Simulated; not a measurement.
# Angle-resolved view of the (100) face of CsCl-type CaIn (slab Ca3In4), part 2 of 2

How far below the vacuum do the levels of the (100) face of CsCl-type CaIn (slab Ca3In4) lie, and where along the normal do they sit? Spin–orbit coupling is left out of the bands unless a step names it.

DFT, LDA, plane-wave PAW, default files, scalar-relativistic.

So far, work function, upper face (eV): step 3 (relaxing the atoms) 4.32.

### 4. Bands by layer

This is the main run. States are solved along the surface zone's path and weighed by where they lie along the normal, since photoemission sees the top layers.

input.yaml

```yaml
crystal:
  lattice:
    - [3.84336532, 0.0, 0.0]
    - [0.0, 3.84336532, 0.0]
    - [0.0, 0.0, 25.53009596]
  atoms:
    - { symbol: In, position: [0.5, 0.5, 0.7085254752] }
    - { symbol: Ca, position: [1.0, 1.0, 0.6435286185] }
    - { symbol: In, position: [0.5, 0.5, 0.575271267] }
    - { symbol: Ca, position: [1.0, 1.0, 0.5] }
    - { symbol: In, position: [0.5, 0.5, 0.424728733] }
    - { symbol: Ca, position: [1.0, 1.0, 0.3564713815] }
    - { symbol: In, position: [0.5, 0.5, 0.2914745248] }
kpoints:
  mp_grid: { grid: [10, 10, 1] }
scf:
  occupations: { method: fermi_dirac, width: 0.05 }
  n_extra_bands: 12
hamiltonian:
  xc: lda
  pseudopotentials: { kind: paw }
output:
  forces: true
  write_potential: true
  volumetric_format: []
  efg: { contact_densities: true }
  dos:
    projected: true
    de: 0.05
    e_range: [-30, 12]
    method: { smearing: { sigma: 0.15, scheme: gaussian } }
  eigenstates:
    kpoints:
      - [0.5, 0.5, 0.0]
      - [0.475, 0.475, 0.0]
      - [0.45, 0.45, 0.0]
      - [0.425, 0.425, 0.0]
      - [0.4, 0.4, 0.0]
      - [0.375, 0.375, 0.0]
      # [... 40 more points ...]
      - [0.5, 0.42857143, 0.0]
      - [0.5, 0.46428571, 0.0]
    e_range: [-8.0, 4.0]
    unfold:
      supercell_matrix: [[1, 0, 0], [0, 1, 0], [0, 0, 1]]
      layers:
        axis: 3
        edges: [0.134796, 0.3906, 0.400874, 0.599126, 0.6094, 0.865203]
```

On the command line:

```console
> dft run input.yaml --threads 4 --pin off --max-ram 8192MiB --backend cpu --events-out ev --progress --plain --runs-dir out
```

Numbers of over 12 decimals in the logs are rounded to 6 here.

The log of the run:

```text
[...]
Crystal: 7 atoms, lattice volume = 377.117 Å³
Basis set: ecut = 420 eV, 7405 PW (Γ)
Bands: 53, of which v1, the nominal top of the filled ones, is band 41 counted from 1 (40 counted from 0)
Symmetry: 16 space group operations
[...]
k-points: 21 of 100
[...]
SCF iter   1: F=—  HF=-27148.092619 eV  |F-HF|=—  |Δ(HF+E_count)|=         —  Δρ=4.70e-3  dr2=6.01e-2  ethr=1.77e-3  ⟨swp⟩=13.6  Hψ=6293  notcnv=0  defer=16
[...]
SCF iter   7: F=-27148.075543 eV  HF=-27148.075543 eV  |F-HF|=3.72e-8  |Δ(HF+E_count)|=   7.65e-8  Δρ=2.43e-6  dr2=6.00e-8  ethr=1.22e-10  ⟨swp⟩=26.8  Hψ=9481  notcnv=0
SCF 1 converged in 7 iterations: F = -27148.075543 eV  dr2 = 6.00e-8
[...]
SCF converged after 7 iterations
Free energy (F): -27148.075543 eV
[...]
Internal energy: -27148.033411 eV  (E = F + TS)
E sigma→0 (E₀):  -27148.054477 eV
Entropy (-TS):   -0.042131 eV (-6.019 meV/atom)
Fermi energy:    2.281967 eV
[...]
--- Forces (eV/Å), atoms counted from 1 ---
  atom   1  In     0.00000000     0.00000000     0.02658097
  atom   2  Ca     0.00000000     0.00000000     0.03031865
  atom   3  In     0.00000000     0.00000000    -0.25068837
  atom   4  Ca     0.00000000    -0.00000000    -0.00000000
  atom   5  In     0.00000000     0.00000000     0.25068837
  atom   6  Ca     0.00000000     0.00000000    -0.03031865
  atom   7  In     0.00000000    -0.00000000    -0.02658097
  max |Σ_I F_I| component: 1.04e-17 eV/Å
[...]
atom   1  In V_zz =    +8.934739   η = 0.0000   by run symmetry: allowed
            electrostatic potential = -7930.130559 V   contact ρ = 1128539.892496 e/Å³
  atom   2  Ca V_zz =    +0.684598   η = 0.0000   by run symmetry: allowed
            electrostatic potential = -2208.852105 V   contact ρ = 40971.356392 e/Å³
  atom   3  In V_zz =    -1.866940   η = 0.0000   by run symmetry: allowed
            electrostatic potential = -7930.309083 V   contact ρ = 1128514.226756 e/Å³
  atom   4  Ca V_zz =    +0.317868   η = 0.0000   by run symmetry: allowed
            electrostatic potential = -2208.624074 V   contact ρ = 40970.766989 e/Å³
  atom   5  In V_zz =    -1.866940   η = 0.0000   by run symmetry: allowed
            electrostatic potential = -7930.309083 V   contact ρ = 1128514.226756 e/Å³
  atom   6  Ca V_zz =    +0.684598   η = 0.0000   by run symmetry: allowed
            electrostatic potential = -2208.852105 V   contact ρ = 40971.356392 e/Å³
  atom   7  In V_zz =    +8.934739   η = 0.0000   by run symmetry: allowed
            electrostatic potential = -7930.130559 V   contact ρ = 1128539.892496 e/Å³
--- Band table (eV; the first three rows and the last of 21) ---
  k-point 0: bands = [... 37 lower, 1.1679, 2.7903, 3.5013, 3.6427, 3.9377, 4.0665, 4.0665, 4.5101, ... 8 higher]
  k-point 1: bands = [... 37 lower, 1.2605, 2.8259, 3.1316, 3.2857, 3.7775, 3.8976, 4.1449, 4.2582, ... 8 higher]
  k-point 2: bands = [... 37 lower, 1.5267, 1.9702, 2.2970, 2.9404, 3.2129, 3.2850, 4.2851, 4.3372, ... 8 higher]
  k-point 20: bands = [... 37 lower, 0.8932, 0.9307, 0.9307, 1.6505, 1.6505, 1.6525, 1.6525, 2.0083, ... 8 higher]
```

The job ended after 17 s (4 threads of Arm Neoverse V2, shared host; peak memory 1.1 GiB).

This step gave:

```yaml
free_energy: -27148.0755 eV
energy_at_zero_smearing: -27148.0545 eV
smearing_term_ts: 0.04213 eV
share_of_occupied_states_in_no_projected_shell: 0.0128 of the occupied states in the window
dos_at_the_fermi_level: 5.26 states/eV/cell
work_function_upper_face: 4.336 eV
work_function_lower_face: 4.336 eV
```

A(k,E), total over k along the path and E. Zero: Fermi level.

Values in eV⁻¹, 12 rows by 16 columns, each cell a mean:
```
0.95 2.62 4.01 4.17 3.85 4.83 5.45 5.65 5.24 4.51 3.05 2.42 3.01 3.88 2.91 0.94
1.60 1.57 2.10 2.57 2.96 4.52 4.90 4.48 3.30 3.66 5.12 5.48 4.74 3.75 1.88 1.62
1.58 1.61 2.58 2.73 4.29 3.46 2.36 2.86 2.82 1.37 0.87 1.05 1.46 1.53 1.90 1.57
2.26 3.09 2.72 3.99 2.56 0.62 0.51 0.64 1.85 2.34 1.38 1.07 1.22 2.02 2.05 2.24
5.43 4.77 4.40 2.19 0.98 1.03 0.98 1.01 1.46 1.98 2.42 2.23 2.47 2.84 4.32 5.36
1.90 1.16 0.56 0.62 0.98 0.75 0.46 0.59 0.97 1.66 1.12 0.91 0.92 1.44 1.97 1.99
1.23 0.74 0.20 0.13 0.16 0.45 0.77 0.62 0.23 0.24 1.33 1.63 1.61 1.02 0.87 1.23
0.97 1.44 1.03 0.22 0.11 0.10 0.10 0.10 0.11 0.15 0.37 0.70 0.80 1.46 1.44 0.97
1.76 1.36 1.25 1.51 0.83 0.34 0.22 0.26 0.59 1.19 1.81 1.88 1.67 1.24 1.47 1.77
0.30 0.86 1.70 1.12 1.28 1.54 1.43 1.51 1.44 1.16 1.63 1.88 1.83 1.48 0.71 0.30
0.06 0.09 0.27 1.36 1.44 0.82 0.75 0.74 1.17 1.63 0.62 0.22 0.18 0.12 0.08 0.06
0.03 0.04 0.06 0.12 0.66 1.47 1.71 1.62 0.99 0.22 0.07 0.06 0.05 0.05 0.04 0.03
```
Columns: k along the path (Å⁻¹) from 0 to 2.79; rows upwards: E (eV) from -7.7 to 3.07.

A(k,E), top over k along the path and E. Zero: Fermi level.

Ten even steps from '_' (0.01 eV⁻¹) to '@' (2.76 eV⁻¹), each cell a mean:
```
__..::--============**####%%##**++==--::......::------::..__
____..::--::------++##********##%%##**==------====--::..____
....__....::::::==----==--==--::::--++**%%%%####++::..__....
::::::......------++========--::....::--------::--==::::::::
..__..::--::::==++----::..::------..__________......--..__..
____..----==++----::..........::::..__................--..__
::--======--::--..____________....----..________..::..::--::
@@%%**==------::....__________..--::::::::....::::::==**%%@@
----------::..____....................::::::::::------------
........____....__________________::::............__........
________________......______......__....________......______
....__________________......__________............______....
__....____________________________________....________....__
........__________________________________________..........
______..::..______________________________......::::..______
::::..__..::....____________________..::::::::::..____..::::
....::::..__..........______......::::............::::......
________....__......................__..::::::::..__________
__________..::..____..........____..::..____________________
______________......__________......________________________
________________....::......::....__________________________
______________________......________________________________
```
Columns: k along the path (Å⁻¹) from 0 to 2.79; rows upwards: E (eV) from -7.7 to 3.07.

A(k,E), middle over k along the path and E. Zero: Fermi level.

Values in eV⁻¹, 12 rows by 16 columns, each cell a mean:
```
0.41 1.10 1.65 1.72 1.52 1.18 1.33 1.25 1.09 1.20 1.13 1.02 1.27 1.72 1.35 0.41
0.67 0.83 0.93 0.94 0.87 1.88 2.38 2.15 1.68 1.59 1.71 1.67 1.45 1.43 0.94 0.68
0.85 0.60 0.75 0.63 1.48 1.53 0.92 1.18 0.97 0.52 0.32 0.39 0.62 0.43 0.56 0.84
0.43 0.51 0.48 1.59 1.32 0.27 0.21 0.28 0.80 0.66 0.45 0.38 0.43 0.86 0.57 0.42
1.92 2.20 2.29 1.08 0.30 0.27 0.25 0.26 0.53 0.77 0.84 0.83 0.85 0.84 1.48 1.86
1.20 0.67 0.27 0.25 0.38 0.27 0.15 0.21 0.37 0.78 0.42 0.26 0.30 0.67 1.19 1.26
0.53 0.32 0.08 0.05 0.06 0.17 0.28 0.23 0.09 0.12 0.69 0.76 0.83 0.59 0.39 0.53
0.40 0.55 0.39 0.08 0.04 0.04 0.04 0.04 0.04 0.06 0.16 0.34 0.32 0.54 0.55 0.40
0.59 0.45 0.41 0.53 0.32 0.13 0.09 0.10 0.23 0.43 0.58 0.59 0.53 0.41 0.50 0.59
0.12 0.36 0.68 0.38 0.41 0.55 0.53 0.54 0.49 0.37 0.65 0.81 0.78 0.62 0.30 0.12
0.02 0.03 0.12 0.60 0.54 0.26 0.24 0.24 0.41 0.69 0.29 0.10 0.08 0.05 0.03 0.02
0.01 0.02 0.02 0.05 0.32 0.64 0.70 0.68 0.47 0.10 0.03 0.02 0.02 0.02 0.02 0.01
```
Columns: k along the path (Å⁻¹) from 0 to 2.79; rows upwards: E (eV) from -7.7 to 3.07.

Peaks of A(k,E) at the labelled points: for each region the eleven nearest the zero at most, each over 6 % of that point's highest, and the highest may be left out; weight and spread sum the levels within three half widths or 0.3 eV, so near peaks share levels. Peaks of the spectral function, the first 40 of 85 rows:

```tsv
point	weight on	E (eV)	A (1/eV)	weight near the peak	rms spread of levels (eV)
M	total	-4.8	2.726	2	0.133
M	total	-4.56	2.74	2	0.133
M	total	-3.32	2.319	1	0
M	total	-2.4	2.449	1	0
M	total	-1.36	8.799	4	0.019
M	total	-0.62	9.186	5	0.143
M	total	0.98	2.679	2	0.176
M	total	1.32	2.704	2	0.176
M	total	1.98	2.416	1	0
M	top	-4.56	0.929	0.615	0.13
M	top	-3.32	0.642	0.278	0
M	top	-2.42	0.638	0.267	0
M	top	-1.36	0.973	0.368	0.019
M	top	-0.62	4.331	2.288	0.122
M	top	1.32	0.851	0.445	0.142
M	top	1.98	0.593	0.24	0
M	middle	-4.8	1.079	0.656	0.124
M	middle	-3.32	1.015	0.44	0
M	middle	-2.4	1.048	0.415	0
M	middle	-1.38	6.161	2.934	0.019
M	middle	-0.28	0.871	0.359	0.098
M	middle	0.98	1.788	1.052	0.157
M	middle	1.3	0.97	1.052	0.157
M	middle	1.98	1.057	0.442	0
Γ	total	-5.94	2.297	1	0
Γ	total	-5.28	2.275	1	0
Γ	total	-2.44	2.198	1	0
Γ	total	-1.12	2.234	1	0
Γ	total	0.52	2.482	1	0
Γ	total	1.34	4.539	5	0.231
Γ	total	1.76	6.714	4	0.173
Γ	total	2.24	6.379	4	0.136
Γ	total	2.46	5.942	4	0.136
Γ	total	2.96	6.449	5	0.23
Γ	top	-7.06	0.786	0.533	0.182
Γ	top	-5.94	0.774	0.342	0
Γ	top	-5.28	0.632	0.275	0
Γ	top	-2.44	0.64	0.29	0
Γ	top	-1.12	0.833	0.378	0
Γ	top	0.52	0.62	0.242	0
```

The DOS has structure finer than the step of the table below, so its rows give means over 2 eV, whole bins alone (the curve runs from -24.1 to 2.83 eV). Peaks (eV: height): total -22.0: 48.8, -14.3: 98.8; In 5p -0.8: 6.44, 0.1: 4.55, 1.5: 3.46, 2.3: 3.86; In 5s -5.2: 2.69, 1.4: 0.522; Ca 3d* 2.4: 6.32; Ca 4s -7.0: 0.494, -6.6: 0.463, -1.2: 0.287, 1.8: 0.580.

* holds the states left over by the projection beside any projected weight of its own. DOS against E, zero at the Fermi level; means over each step; 7 of 8 lines; values in states/eV/cell:

```tsv
E (eV)	total	In 5p	In 5s	Ca 3d*	Ca 4s	Ca 4p	In 4d
-22	9.00	0.0902	0.0143	0	0.00680	0	0.00605
-20	0	0	0	0	0	0	0
-18	0	0	0	0	0	0	0
-16	0	0	0	0	0	0	0
-14	20.0	0.0113	0.00381	0	0.00962	0.00680	20.0
-12	0	0	0	0	0	0	0
-10	0	0	0	0	0	0	0
-8	0.157	0.0116	0.0771	2.6e-4	0.0676	6.8e-4	0
-6	2.18	0.342	1.49	0.0180	0.293	0.0268	0.00324
-4	1.66	0.314	1.27	0.0412	0.0257	0.00996	0.00218
-2	2.30	1.72	0.217	0.127	0.206	0.0231	0.00454
0	4.71	3.52	0.300	0.761	0.0886	0.0329	0.00666
```

Simulated valence spectra by photon energy, shown to 13 eV, since a deeper line would dwarf them at some energies; the 100 % can be that line's tail at the edge; this run's widths, added to any smearing of the DOS itself: Gaussian 0.15 eV, Lorentzian 0.1 eV plus 0.08 an eV of depth. Table of intensity by binding energy, zero at the Fermi level; values in % of the maximum within 13 eV:

```tsv
binding energy (eV)	21.2 eV	60 eV	1486.7 eV	8047.8 eV
-1.0	1.34	0.954	1.18	2.24
-0.5	3.05	1.11	1.47	3.45
0.0	44.6	3.65	6.17	26.7
0.5	78.7	4.91	11.1	48.9
1.0	80.1	4.79	13.1	59.9
1.5	40.3	3.02	8.30	37.2
2.0	24.1	2.41	6.22	26.9
2.5	14.9	2.17	5.09	22.0
3.0	6.73	2.06	4.38	20.8
3.5	5.05	2.36	5.64	32.6
4.0	6.50	2.94	8.47	55.9
4.5	8.75	3.69	12.4	88.2
5.0	9.06	4.03	14.0	99.8
5.5	7.80	4.07	13.3	90.7
6.0	5.50	3.94	10.4	62.6
6.5	3.86	4.02	8.32	42.1
7.0	2.50	4.28	7.11	28.6
7.5	1.19	4.64	6.02	15.7
8.0	0.571	5.26	5.92	9.68
8.5	0.360	6.15	6.57	8.28
9.0	0.260	7.33	7.64	8.29
9.5	0.201	8.91	9.15	9.07
10.0	0.162	11.1	11.3	10.5
10.5	0.135	14.1	14.3	12.9
11.0	0.114	18.7	18.7	16.5
11.5	-	25.7	25.8	22.2
12.0	-	37.7	37.6	32.1
12.5	-	59.8	59.7	50.7
```

Maxima picked by a test of local sharpness, so broad peaks and shoulders can be missing; peaks within 0.45 eV of a curve's cut are left out. Valence peaks, by row:

```tsv
photon energy (eV)	binding energy (eV)	height (% of the maximum within 13 eV)	main shell	its share (%)
21.2	4.8	9.184	In 5p	60.47
21.2	0.75	100	In 5p	64.67
21.2	0.25	77.07	In 5p	53.3
60	21.85	8.315	Ca 3p	56.45
60	14.25	498.9	In 4d	99.98
60	0.75	5.664	Ca 3d*	61.2
60	0.2	5.38	Ca 3d*	66.84
1487	21.95	57.97	Ca 3p	93.81
1487	14.25	484.5	In 4d	99.81
1487	5.1	14.12	In 5s	72.63
1487	0.8	14.82	In 5p	77.45
8048	21.95	47.13	Ca 3p	91.56
8048	14.25	407.6	In 4d	99.68
8048	5.05	100	In 5s	92.54
8048	0.8	66.38	In 5p	75.42
8048	0.3	46.3	In 5p	69.74
```

The planar mean, electrostatic potential oscillates, so the rows of the table below give means over windows of 1 Å about each position, cut where the curve ends. Its maxima inside the range that stand out by 2 % of the span (Å: eV): 8.4: -3.79, 9.9: -2.82, 11.8: -1.57, 13.8: -1.57, 15.6: -2.82, 17.2: -3.79. Its minima: 7.5: -6.55, 9.1: -7.79, 10.8: -6.54, 12.8: -7.62, 14.8: -6.54, 16.5: -7.79, 18.0: -6.55.

From the Fermi level. Planar mean, electrostatic potential against z; means over each step:

```tsv
z (Å)	planar mean, electrostatic potential (eV)
0	4.34
1	4.34
2	4.34
3	4.34
4	4.33
5	4.24
6	3.22
7	-3.44
8	-5.11
9	-6.62
10	-4.04
11	-5.64
12	-3.12
13	-5.82
14	-3.38
15	-5.41
16	-5.27
17	-5.27
18	-5.82
19	0.427
20	3.98
21	4.31
22	4.33
23	4.34
24	4.34
25	4.34
```

Sums over each group's atoms; left-over states aren't shared out by site. Site centres, by row:

```tsv
group	element	shell	occupied states	centre of occupied part (eV)	centre up to the window's top (eV)
layer 1	In	5s	1.644	-4.665	-3.995
layer 1	In	5p	1.946	-1.849	0.08826
layer 1	In	4d	9.994	-14.31	-14.31
layer 2	Ca	4s	0.4394	-4.838	-2.643
layer 2	Ca	3p	5.913	-21.92	-21.92
layer 2	Ca	4p	0.06407	-4.074	-3.007
layer 3	In	5s	1.57	-4.977	-4.187
layer 3	In	5p	2.76	-2.186	-0.7817
layer 3	In	4d	9.99	-14.14	-14.14
middle	Ca	4s	0.4358	-4.523	-1.534
middle	Ca	3p	5.932	-22.09	-22.09
middle	Ca	4p	0.05324	-3.413	-2.714
other layers	In	5s	3.214	-4.818	-4.089
other layers	In	5p	4.705	-2.047	-0.3483
other layers	In	4d	19.98	-14.23	-14.22
other layers	Ca	4s	0.4394	-4.838	-2.643
other layers	Ca	3p	5.913	-21.92	-21.92
other layers	Ca	4p	0.06407	-4.074	-3.007
```

Recipe: projected DOS times atomic cross section and asymmetry factor (linear light, 30° from the polarisation), occupied states only, Fermi edge at 20 K, a Lorentzian width of 0.1 eV growing by 0.08 eV per eV of binding energy, and a resolution of 0.15 eV. Each atom is damped by exp[−depth/(λ cos θ)], θ = 0° from the normal, λ from the universal curve. Curves are cut 10 eV under the photon energy, above any shell that the free atom's threshold puts out of reach, or at the lower edge of the window: 11.2 eV at 21.2 eV, 24.1 eV at 60 eV, 24.1 eV at 1486.7 eV and 24.1 eV at 8047.8 eV. A star in tables and legends marks shells that hold the states left over by the projection (1.3 % of the filled ones), a stand-in for orbitals that the files don't project on. Matrix elements of the solid and inelastic losses aren't modelled, nor non-dipole terms, which matter above 3 keV.

Share of each shell in the spectrum's area (%), by photon energy:

```tsv
shell	21.2 eV	60 eV	1486.7 eV	8047.8 eV
In 5s	0.3	0.3	2.7	21.4
In 5p	63.5	0.1	1.7	6.7
In 4d	0.0	97.6	82.3	61.8
Ca 4s	2.0	0.1	0.2	0.7
Ca 3p	0.0	1.3	13.1	9.3
Ca 3d*	34.0	0.6	0.0	0.0
```

Regions along c: top from 15.6 to 22.1 Å, middle from 10.2 to 15.3 Å.

States with weight above 0.08 nearest the zero at M of the zone, within the window kept, -7.4 to 3.1 eV (levels that the program groups as degenerate share a row):

```tsv
E (eV)	weight, total	weight, top	weight, middle
-3.31	1.00	0.28	0.44
-2.41	1.00	0.27	0.41
-1.39	2.00	0.18	1.47
-1.35	2.00	0.19	1.46
-0.63	2.00	0.99	0.01
-0.63	2.00	0.99	0.02
-0.27	1.00	0.31	0.33
0.98	1.00	0.09	0.76
1.33	1.00	0.35	0.29
1.99	1.00	0.24	0.44
```

States with weight above 0.08 nearest the zero at Γ of the zone, within the window kept, -7.4 to 3.1 eV (levels that the program groups as degenerate share a row):

```tsv
E (eV)	weight, total	weight, top	weight, middle
-2.44	1.00	0.29	0.37
-1.11	1.00	0.38	0.23
0.51	1.00	0.24	0.48
1.22	1.00	0.28	0.41
1.36	1.00	0.46	0.05
1.66	1.00	0.18	0.64
1.78	2.00	0.26	1.35
2.23	2.00	0.53	0.80
2.44	1.00	0.32	0.30
2.54	1.00	0.40	0.14
```

States with weight above 0.08 nearest the zero at X of the zone, within the window kept, -7.4 to 3.1 eV (levels that the program groups as degenerate share a row):

```tsv
E (eV)	weight, total	weight, top	weight, middle
-1.46	1.00	0.38	0.23
-0.89	1.00	0.29	0.39
-0.72	1.00	0.25	0.44
0.34	1.00	0.32	0.34
1.46	1.00	0.23	0.52
1.64	1.00	0.27	0.42
1.78	1.00	0.23	0.52
1.83	1.00	0.42	0.13
1.92	1.00	0.42	0.13
1.95	1.00	0.43	0.11
```

The largest force component on a free atom is 0.030 eV/Å, a little over the usual target of 0.03 eV/Å. At the Fermi level the DOS is 5.26 states/eV a cell.

### 5. What came out

- work function: 4.34 eV
- states held at the top: -0.63 eV at M (49 % on each face); -0.63 eV at M (50 % on each face); 1.36 eV at Γ (46 % on each face)

The Fermi level of the (100) face of CsCl-type CaIn (slab Ca3In4) lies 4.34 eV below the vacuum. 3 levels of weight over 0.3 between −3.0 and 3.0 eV at the labelled points keep to the outer layers (over 36 % in the top region, under 6 % in the middle), as surface states do (in so thin a slab a quantum-well level with a node in the middle can look the same); of these the nearest to the zero is at -0.63 eV (M). At 21.2 eV the valence spectrum has its highest listed peaks within 10.8 eV at 0.2 eV (In 5p) and 0.8 eV (In 5p). The shell named is the one with most of the intensity, cross sections included, not always the one with most states there. In the main run, from 1486.7 eV towards hard X-rays the In 5s share grows by 19 points, as its cross section falls more slowly with photon energy than those of the shells it gains on. The structure comes from a computed Materials Project entry, not from a measurement. Semilocal functionals put filled localised shells such as In 4d too near the top of the filled states. Small or evenly spaced maxima in the DOS and spectra can be ripples of the k-mesh or the slab's few quantum-well levels. Spin–orbit coupling is left out, which matters for the heavy atoms here. The slab's own atoms span 10.6 Å, so bulk bands appear as a few quantum-well levels, and states of the two faces can mix.

[Logs are printed without paths, hosts, clocks, repeated set-up lines and the standing remarks that a program may print on its own settings, such as how far it seeks lower states.]

[Hosts, paths, dates, database ids (printed as entryN), source tags and the programs' standing remarks are cut or masked in the printed files.]

[Maps of the electrostatic potential energy from the program leave out the sawtooth potential of an applied field or a dipole correction, so their vacuum need not be flat; work functions include it.]
